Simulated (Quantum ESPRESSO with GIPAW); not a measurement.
# SnS2: NMR parameters from first principles

Aim: the magnetic shielding of every site in SnS2.

Program: Quantum ESPRESSO with GIPAW 8.0dev (patched build). Level of theory: DFT, PBEsol, plane-wave PAW (pslibrary 1.0.0 recipes), scalar-relativistic, GIPAW; a patched development version of the program. Results are calculated unless marked as measured.

## 1. Set-up

The structure is cubic, space group Fd-3m (No. 227). The conventional cell has a = 10.432 Å, b = 10.432 Å, c = 10.432 Å, α = 90.00°, β = 90.00°, γ = 90.00°. Nearest to Sn lie 6 S at 2.58 Å. Nearest to S lie 3 Sn at 2.58 Å. Farther neighbours and most contacts between anions are not listed.

The cell is a computed entry of the Materials Project; it need not be the form that is stable at ambient conditions.

This structure had its atoms relaxed beforehand (DFT, PBEsol, plane-wave PAW (pslibrary 1.0.0 recipes), Quantum ESPRESSO with GIPAW), starting from the database entry, since shieldings follow bond lengths closely.

## 2. Self-consistent run

First the ground state. The response equations take the occupied wavefunctions as exact, so conv_thr is set much tighter than for an energy. No empty states are asked for: the response is solved without them. The mesh has a spacing of 0.15 Å⁻¹ at most. The PAW files were made with ld1.x from the pslibrary 1.0.0 recipes, with GIPAW reconstruction switched on.

scf.in reads:

```
&control
  calculation = 'scf'
  prefix = 'x'
  outdir = './tmp/'
  pseudo_dir = './'
/
&system
  ibrav = 0
  nat = 12
  ntyp = 2
  ecutwfc = 55
  ecutrho = 330
  nbnd = 52
/
&electrons
  conv_thr = 1.0d-10
  mixing_beta = 0.7
  electron_maxstep = 100
/
ATOMIC_SPECIES
  Sn 118.710 Sn.pbesol-dn-kjpaw_psl.1.0.0-gipaw.UPF
  S 32.060 S.pbesol-n-kjpaw_psl.1.0.0-gipaw.UPF
CELL_PARAMETERS angstrom
  0.00000000 5.21579375 5.21579375
  5.21579375 0.00000000 5.21579375
  5.21579375 5.21579375 0.00000000
ATOMIC_POSITIONS crystal
  Sn 0.12500000 0.12500000 0.12500000
  Sn 0.12500000 0.12500000 0.62500000
  Sn 0.12500000 0.62500000 0.12500000
  Sn 0.62500000 0.12500000 0.12500000
  S 0.37254273 0.37254273 0.37254273
  S 0.37254273 0.37254273 0.88237179
  S 0.37254273 0.88237179 0.37254273
  S 0.88237179 0.37254273 0.37254273
  S 0.87745727 0.87745727 0.87745727
  S 0.87745727 0.87745727 0.36762821
  S 0.87745727 0.36762821 0.87745727
  S 0.36762821 0.87745727 0.87745727
K_POINTS automatic
  7 7 7 0 0 0
```

Started as:

```sh
> mpirun -np 4 pw.x -nk 4 -in scf.in > scf.out
```

The log of the run:

```text
using ibrav=0 with symmetry is DISCOURAGED, use correct ibrav instead

     bravais-lattice index     =            0
     lattice parameter (alat)  =      13.9391  a.u.
     unit-cell volume          =    1915.0840 (a.u.)^3
     number of atoms/cell      =           12
     number of atomic types    =            2
     number of electrons       =       104.00
     number of Kohn-Sham states=           52
     kinetic-energy cutoff     =      55.0000  Ry
     charge density cutoff     =     330.0000  Ry
     scf convergence threshold =      1.0E-10
     mixing beta               =       0.7000
     number of iterations used =            8  plain     mixing
     Exchange-correlation= SLA-PW-PSX-PSC
                           (   1   4  10   8   0   0   0)
[...]
Sn               14.00   118.71000     Sn( 1.00)
     S                 6.00    32.06000     S ( 1.00)

     48 Sym. Ops., with inversion, found (24 have fractional translation)
[...]
number of k points=    20
[...]
Dense  grid:   193769 G-vectors     FFT dimensions: (  96,  96,  96)

     Smooth grid:   105395 G-vectors     FFT dimensions: (  72,  72,  72)

     Initial potential from superposition of free atoms

     starting charge     103.9947, renormalised to     104.0000
     Starting wfcs are   68 randomized atomic wfcs

     Self-consistent Calculation

     iteration #  1     ecut=    55.00 Ry     beta= 0.70
     Davidson diagonalization with overlap
     ethr =  1.00E-02,  avg # of iterations =  2.0

     Threshold (ethr) on eigenvalues was too large:
     Diagonalizing with lowered threshold

     Davidson diagonalization with overlap
     ethr =  5.56E-04,  avg # of iterations =  2.0

     total energy              =   -2266.24476706 Ry
     estimated scf accuracy    <       0.52847561 Ry

     iteration #  2     ecut=    55.00 Ry     beta= 0.70
     Davidson diagonalization with overlap
     ethr =  5.08E-04,  avg # of iterations =  3.2

     total energy              =   -2266.37112137 Ry
     estimated scf accuracy    <       0.50296768 Ry

     iteration #  3     ecut=    55.00 Ry     beta= 0.70
[...]
total energy              =   -2266.46796723 Ry
     estimated scf accuracy    <       0.00977682 Ry

[...]
total energy              =   -2266.47342516 Ry
[...]
iteration # 10     ecut=    55.00 Ry     beta= 0.70
     Davidson diagonalization with overlap
     ethr =  3.62E-11,  avg # of iterations =  2.0

     total energy              =   -2266.47342516 Ry
     estimated scf accuracy    <       0.00000002 Ry

     iteration # 11     ecut=    55.00 Ry     beta= 0.70
     Davidson diagonalization with overlap
     ethr =  2.06E-11,  avg # of iterations =  3.3

     End of self-consistent calculation
     [one-electron energies left out]

!    total energy              =   -2266.47342516 Ry
     total all-electron energy =    -55774.229171 Ry
     estimated scf accuracy    <          7.8E-11 Ry

     The total energy is the sum of the following terms:
     one-electron contribution =    -367.11724887 Ry
     hartree contribution      =     248.22528518 Ry
     xc contribution           =    -231.10749824 Ry
     ewald contribution        =    -453.74318756 Ry
     one-center paw contrib.   =   -1462.73077568 Ry

     convergence has been achieved in  11 iterations
[...]
JOB DONE.
```

The job ended after 2.8 min (4 MPI ranks of Arm Neoverse V1, shared host; peak memory 1.7 GiB; 11 min of CPU time).

It converged in 11 cycles to an estimated accuracy of 8e-11 Ry, on 20 irreducible k-points.

## 3. GIPAW: job nmr

The job finds the current that a weak uniform field induces (applied as a long wave, q_gipaw) and the field that this current makes at each nucleus. On atoms with p or d valence electrons much of the paramagnetic part arises close to the nucleus, where the PAW partial waves rebuild the true states. pawproj makes the reconstruction use the PAW data sets' own projectors.

nmr.in reads:

```
&inputgipaw
  job = 'nmr'
  prefix = 'x'
  tmp_dir = './tmp/'
  restart_mode = 'from_scratch'
  verbosity = 'low'
  q_gipaw = 0.01
  spline_ps = .true.
  conv_threshold = 1.0d-11
  use_nmr_macroscopic_shape = .false.
  pawproj(1) = .true.
  pawproj(2) = .true.
/
```

Started as:

```sh
> mpirun -np 4 gipaw.x -in nmr.in > nmr.out
```

The log of the run:

```text
[banner, memory and clock lines left out]
[a note of our patched build left out]

     Parallelizing q-star over 1 images

     IMPORTANT: XC functional enforced from input :
     Exchange-correlation= PBESOL
                           (   1   4  10   8   0   0   0)
     Any further DFT definition will be discarded
     Please, verify this is what you really want

[...]
alpha_pv=     41.8256 eV

     spline_ps is .false., expect some extrapolation errors

     q-space interpolation up to    66.00 Rydberg

     GIPAW job: nmr
     NMR macroscopic correction: no
[...]
Computing the magnetic susceptibility     isolve=0    ethr=  0.1000E-10
     Starting from scratch
     k-point #    1 of    20      pool #  1    cpu time:       2.1
[...]
End of magnetic susceptibility calculation

     f-sum rule (1st term):
           -97.2679          0.0000          0.0000
            -0.0000        -97.2679          0.0000
             0.0000          0.0000        -97.2679

     f-sum rule (2nd term):
            -0.8355         -0.0000          0.0000
            -0.0000         -0.8355         -0.0000
             0.0000         -0.0000         -0.8355

     f-sum rule (should be   -98.0986):
           -98.1034          0.0000          0.0000
            -0.0000        -98.1034          0.0000
             0.0000          0.0000        -98.1034

[... susceptibilities left out ...]
     Contributions to the NMR chemical shifts: -------------------------------

     Macroscopic shape contribution in ppm:                    0.00
             0.0000          0.0000          0.0000
             0.0000          0.0000          0.0000
             0.0000          0.0000          0.0000

     Core contribution in ppm:

     Atom  1  Sn  pos: (  0.176777  0.176777  0.176777)  core sigma:        5052.50
     Atom  2  Sn  pos: (  0.530330  0.530330  0.176777)  core sigma:        5052.50
     Atom  3  Sn  pos: (  0.530330  0.176777  0.530330)  core sigma:        5052.50
     Atom  4  Sn  pos: (  0.176777  0.530330  0.530330)  core sigma:        5052.50
     Atom  5  S   pos: (  0.526855  0.526855  0.526855)  core sigma:         978.84
     Atom  6  S   pos: (  0.887359  0.887359  0.526855)  core sigma:         978.84
     Atom  7  S   pos: (  0.887359  0.526855  0.887359)  core sigma:         978.84
     Atom  8  S   pos: (  0.526855  0.887359  0.887359)  core sigma:         978.84
     Atom  9  S   pos: (  1.240912  1.240912  1.240912)  core sigma:         978.84
     Atom 10  S   pos: (  0.880408  0.880408  1.240912)  core sigma:         978.84
     Atom 11  S   pos: (  0.880408  1.240912  0.880408)  core sigma:         978.84
     Atom 12  S   pos: (  1.240912  0.880408  0.880408)  core sigma:         978.84

     Bare contribution in ppm:

     Atom  1  Sn  pos: (  0.176777  0.176777  0.176777)  bare sigma:          94.56
[...]
Atom  2  Sn  pos: (  0.530330  0.530330  0.176777)  bare sigma:          94.56
[...]
Atom  3  Sn  pos: (  0.530330  0.176777  0.530330)  bare sigma:          94.56
[...]
Atom  4  Sn  pos: (  0.176777  0.530330  0.530330)  bare sigma:          94.56
[...]
Atom  5  S   pos: (  0.526855  0.526855  0.526855)  bare sigma:         -49.83
[...]
Atom  6  S   pos: (  0.887359  0.887359  0.526855)  bare sigma:         -49.83
[...]
Atom  7  S   pos: (  0.887359  0.526855  0.887359)  bare sigma:         -49.83
[...]
Atom  8  S   pos: (  0.526855  0.887359  0.887359)  bare sigma:         -49.83
[...]
Atom  9  S   pos: (  1.240912  1.240912  1.240912)  bare sigma:         -49.83
[...]
Atom 10  S   pos: (  0.880408  0.880408  1.240912)  bare sigma:         -49.83
[...]
Atom 11  S   pos: (  0.880408  1.240912  0.880408)  bare sigma:         -49.83
[...]
Atom 12  S   pos: (  1.240912  0.880408  0.880408)  bare sigma:         -49.83
[...]
Diamagnetic contribution in ppm:

     Atom  1  Sn  pos: (  0.176777  0.176777  0.176777)  dia sigma:         103.42
[...]
Atom  2  Sn  pos: (  0.530330  0.530330  0.176777)  dia sigma:         103.42
[...]
Atom  3  Sn  pos: (  0.530330  0.176777  0.530330)  dia sigma:         103.42
[...]
Atom  4  Sn  pos: (  0.176777  0.530330  0.530330)  dia sigma:         103.42
[...]
Atom  5  S   pos: (  0.526855  0.526855  0.526855)  dia sigma:          -5.73
[...]
Atom  6  S   pos: (  0.887359  0.887359  0.526855)  dia sigma:          -5.73
[...]
Atom  7  S   pos: (  0.887359  0.526855  0.887359)  dia sigma:          -5.73
[...]
Atom  8  S   pos: (  0.526855  0.887359  0.887359)  dia sigma:          -5.73
[...]
Atom  9  S   pos: (  1.240912  1.240912  1.240912)  dia sigma:          -5.73
[...]
Atom 10  S   pos: (  0.880408  0.880408  1.240912)  dia sigma:          -5.73
[...]
Atom 11  S   pos: (  0.880408  1.240912  0.880408)  dia sigma:          -5.73
[...]
Atom 12  S   pos: (  1.240912  0.880408  0.880408)  dia sigma:          -5.73
[...]
Paramagnetic contribution in ppm:

     Atom  1  Sn  pos: (  0.176777  0.176777  0.176777)  para sigma:         -67.08
[...]
Atom  2  Sn  pos: (  0.530330  0.530330  0.176777)  para sigma:         -67.08
[...]
Atom  3  Sn  pos: (  0.530330  0.176777  0.530330)  para sigma:         -67.08
[...]
Atom  4  Sn  pos: (  0.176777  0.530330  0.530330)  para sigma:         -67.08
[...]
Atom  5  S   pos: (  0.526855  0.526855  0.526855)  para sigma:       -1350.02
[...]
Atom  6  S   pos: (  0.887359  0.887359  0.526855)  para sigma:       -1350.02
[...]
Atom  7  S   pos: (  0.887359  0.526855  0.887359)  para sigma:       -1350.02
[...]
Atom  8  S   pos: (  0.526855  0.887359  0.887359)  para sigma:       -1350.02
[...]
Atom  9  S   pos: (  1.240912  1.240912  1.240912)  para sigma:       -1350.02
[...]
Atom 10  S   pos: (  0.880408  0.880408  1.240912)  para sigma:       -1350.02
[...]
Atom 11  S   pos: (  0.880408  1.240912  0.880408)  para sigma:       -1350.02
[...]
Atom 12  S   pos: (  1.240912  0.880408  0.880408)  para sigma:       -1350.02
[...]
Paramagnetic US occ-occ contribution in ppm:

     Atom  1  Sn  pos: (  0.176777  0.176777  0.176777)  para_oo sigma:          -5.17
[...]
Atom  2  Sn  pos: (  0.530330  0.530330  0.176777)  para_oo sigma:          -5.17
[...]
Atom  3  Sn  pos: (  0.530330  0.176777  0.530330)  para_oo sigma:          -5.17
[...]
Atom  4  Sn  pos: (  0.176777  0.530330  0.530330)  para_oo sigma:          -5.17
[...]
Atom  5  S   pos: (  0.526855  0.526855  0.526855)  para_oo sigma:          -1.07
[...]
Atom  6  S   pos: (  0.887359  0.887359  0.526855)  para_oo sigma:          -1.07
[...]
Atom  7  S   pos: (  0.887359  0.526855  0.887359)  para_oo sigma:          -1.07
[...]
Atom  8  S   pos: (  0.526855  0.887359  0.887359)  para_oo sigma:          -1.07
[...]
Atom  9  S   pos: (  1.240912  1.240912  1.240912)  para_oo sigma:          -1.07
[...]
Atom 10  S   pos: (  0.880408  0.880408  1.240912)  para_oo sigma:          -1.07
[...]
Atom 11  S   pos: (  0.880408  1.240912  0.880408)  para_oo sigma:          -1.07
[...]
Atom 12  S   pos: (  1.240912  0.880408  0.880408)  para_oo sigma:          -1.07
[...]
Paramagnetic US L_R Q_R contribution in ppm:

     Atom  1  Sn  pos: (  0.176777  0.176777  0.176777)  para_lq sigma:       -2080.69
[...]
Atom  2  Sn  pos: (  0.530330  0.530330  0.176777)  para_lq sigma:       -2080.69
[...]
Atom  3  Sn  pos: (  0.530330  0.176777  0.530330)  para_lq sigma:       -2080.69
[...]
Atom  4  Sn  pos: (  0.176777  0.530330  0.530330)  para_lq sigma:       -2080.69
[...]
Atom  5  S   pos: (  0.526855  0.526855  0.526855)  para_lq sigma:         146.53
[...]
Atom  6  S   pos: (  0.887359  0.887359  0.526855)  para_lq sigma:         146.53
[...]
Atom  7  S   pos: (  0.887359  0.526855  0.887359)  para_lq sigma:         146.53
[...]
Atom  8  S   pos: (  0.526855  0.887359  0.887359)  para_lq sigma:         146.53
[...]
Atom  9  S   pos: (  1.240912  1.240912  1.240912)  para_lq sigma:         146.53
[...]
Atom 10  S   pos: (  0.880408  0.880408  1.240912)  para_lq sigma:         146.53
[...]
Atom 11  S   pos: (  0.880408  1.240912  0.880408)  para_lq sigma:         146.53
[...]
Atom 12  S   pos: (  1.240912  0.880408  0.880408)  para_lq sigma:         146.53
[...]
Total NMR chemical shifts in ppm: ---------------------------------------
     (adopting the Simpson convention for anisotropy and asymmetry)-----------

     Atom  1  Sn  pos: (  0.176777  0.176777  0.176777)  Total sigma:        3097.54
          3097.5364         13.8612         13.8612
            13.8612       3097.5364         13.8612
            13.8612         13.8612       3097.5364

     Sn      1    anisotropy:     41.58    eta:    0.0000
[...]
Atom  2  Sn  pos: (  0.530330  0.530330  0.176777)  Total sigma:        3097.54
[... its tensor is left out ...]
     Atom  3  Sn  pos: (  0.530330  0.176777  0.530330)  Total sigma:        3097.54
[... its tensor is left out ...]
     Atom  4  Sn  pos: (  0.176777  0.530330  0.530330)  Total sigma:        3097.54
[... its tensor is left out ...]
     Atom  5  S   pos: (  0.526855  0.526855  0.526855)  Total sigma:        -281.28
          -281.2781        -21.3247        -21.3247
           -21.3247       -281.2781        -21.3247
           -21.3247        -21.3247       -281.2781

     S       5    anisotropy:    -63.97    eta:    0.0000
[...]
Atom  6  S   pos: (  0.887359  0.887359  0.526855)  Total sigma:        -281.28
[... its tensor is left out ...]
     Atom  7  S   pos: (  0.887359  0.526855  0.887359)  Total sigma:        -281.28
[... its tensor is left out ...]
     Atom  8  S   pos: (  0.526855  0.887359  0.887359)  Total sigma:        -281.28
[... its tensor is left out ...]
     Atom  9  S   pos: (  1.240912  1.240912  1.240912)  Total sigma:        -281.28
[... its tensor is left out ...]
     Atom 10  S   pos: (  0.880408  0.880408  1.240912)  Total sigma:        -281.28
[... its tensor is left out ...]
     Atom 11  S   pos: (  0.880408  1.240912  0.880408)  Total sigma:        -281.28
[... its tensor is left out ...]
     Atom 12  S   pos: (  1.240912  0.880408  0.880408)  Total sigma:        -281.28
[... its tensor is left out ...]
```

Run time: 61 min. Hardware: 4 MPI ranks; peak memory 0.96 GiB.

The f-sum rule is met to 0.0048 of 98.1 (0.005 %). Converged shieldings require that this miss be small, but a small miss does not prove them.

From the symmetric part of each tensor, with principal values σ11 ≤ σ22 ≤ σ33: σ_iso is their mean, the span is σ33 − σ11 and the skew 3(σ_iso − σ22)/span. (gipaw.x prints an anisotropy in another convention.)

| site | atom no. | atoms in cell | σ_iso (ppm) | span (ppm) | skew |
| --- | --- | --- | --- | --- | --- |
| Sn | 1 | 4 | 3098 | 42 | 1.00 |
| S | 5 | 8 | -281.3 | 64.0 | -1.00 |

The macroscopic shape term is switched off. For a spherical sample the valence susceptibility of this run would add about 5 ppm to every site, a rough estimate, since the susceptibility converges slowly and lacks part of the PAW terms. Differences within the crystal don't depend on it, but shieldings of different compounds can't be compared to better than a few ppm without it.

An axis of order three or more runs through Sn and S, so two principal values coincide and the skew is ±1. In this run the largest span is that of S (site symmetry 3m), with principal values -323.9, -260.0 and -260.0 ppm.

How the isotropic values are made up (ppm). The core part is that of the free atom's core; bare is the current of the smooth valence states; the last two are what the PAW spheres add to the diamagnetic and the paramagnetic current:

```csv
site,core,bare,"reconstruction, dia","reconstruction, para"
Sn,5052.5,94.6,103.4,-2152.9
S,978.8,-49.8,-5.7,-1204.6
```

33S also has a quadrupolar coupling here. It is not given: on PAW files the efg job of this gipaw.x leaves out the augmentation charge of neighbouring atoms and can miss by tens of per cent.

## 4. NMR parameters by site

Covalently bonded atoms count as neighbours within 1.18 times the sum of their radii. Otherwise a cation's neighbours lie within 1.2 times its shortest bond (1.3 for large cations, each anion's radius taken off where they differ), and an anion's are the cations that count it.

```csv
site,atom no.,atoms in cell,surroundings,bonds (Å),σ_iso (ppm)
Sn,1,4,SnS6,2.583,3098
S,5,8,bound to Sn3,2.583,-281.3
```

Simulated spectrum: 119Sn static powder, 7.05 T (112.6 MHz), lines broadened by 3 ppm; the axis counts ppm from the isotropic position of Sn, as −Δσ; rigid lattice, with dipolar and J couplings left out.

| offset (ppm) | intensity |
| --- | --- |
| 27.5 | 0.00 |
| 25.4 | 0.00 |
| 23.2 | 0.01 |
| 21.1 | 0.01 |
| 19.1 | 0.02 |
| 17.0 | 0.06 |
| 14.9 | 0.47 |
| 12.9 | 1.00 |
| 10.8 | 0.71 |
| 8.6 | 0.53 |
| 6.6 | 0.45 |
| 4.5 | 0.39 |
| 2.4 | 0.35 |
| 0.2 | 0.33 |
| -1.7 | 0.30 |
| -3.9 | 0.28 |
| -6.0 | 0.27 |
| -8.0 | 0.25 |
| -10.1 | 0.24 |
| -12.3 | 0.23 |
| -14.2 | 0.22 |
| -16.4 | 0.22 |
| -18.5 | 0.21 |
| -20.7 | 0.20 |
| -22.6 | 0.19 |
| -24.8 | 0.18 |
| -26.9 | 0.13 |
| -28.9 | 0.04 |
| -31.0 | 0.01 |
| -33.2 | 0.00 |
| -35.1 | 0.00 |
| -37.3 | 0.00 |
| -39.4 | 0.00 |
| -41.4 | 0.00 |

Most prominent maxima (ppm: height): 12.9: 1.00.

## 5. Results

```
119Sn shielding without shape term : 3098 ppm
33S shielding without shape term   : -281.3 ppm
```

**Reading.** 119Sn has one site (SnS6), with isotropic shielding 3098 ppm (shape term left out). A shift needs a reference, δ = σ_ref − σ, fixed on measured compounds; for 119Sn of this kind at this level too few were at hand, or they scattered too widely about a line, so none is given. No sound run at another cutoff or mesh is at hand, so convergence rests on the f-sum rule and on experience with these files. Spin-orbit coupling is missing, which matters for Sn and for the light atoms bound to such centres. The scalar-relativistic files are used with non-relativistic response operators, which weighs most on the heavy atoms' own shieldings. This build of gipaw.x prints that it is not audited and that its numbers are no references by themselves. It also reports spline_ps as false although the input sets it; why was not traced.

[Banner, clock, file and message-heading lines were taken out of the pw.x and gipaw.x logs.]

[Logs are printed without paths, hosts, clocks, repeated set-up lines and the standing remarks that a program may print on its own settings, such as how far it seeks lower states.]

[Hosts, paths, dates, database ids (printed as entryN), source tags and the programs' standing remarks are cut or masked in the printed files.]

[Where no reference line passes its bar on scatter, no shift is given, so a measured shift of this compound may stand uncompared.]
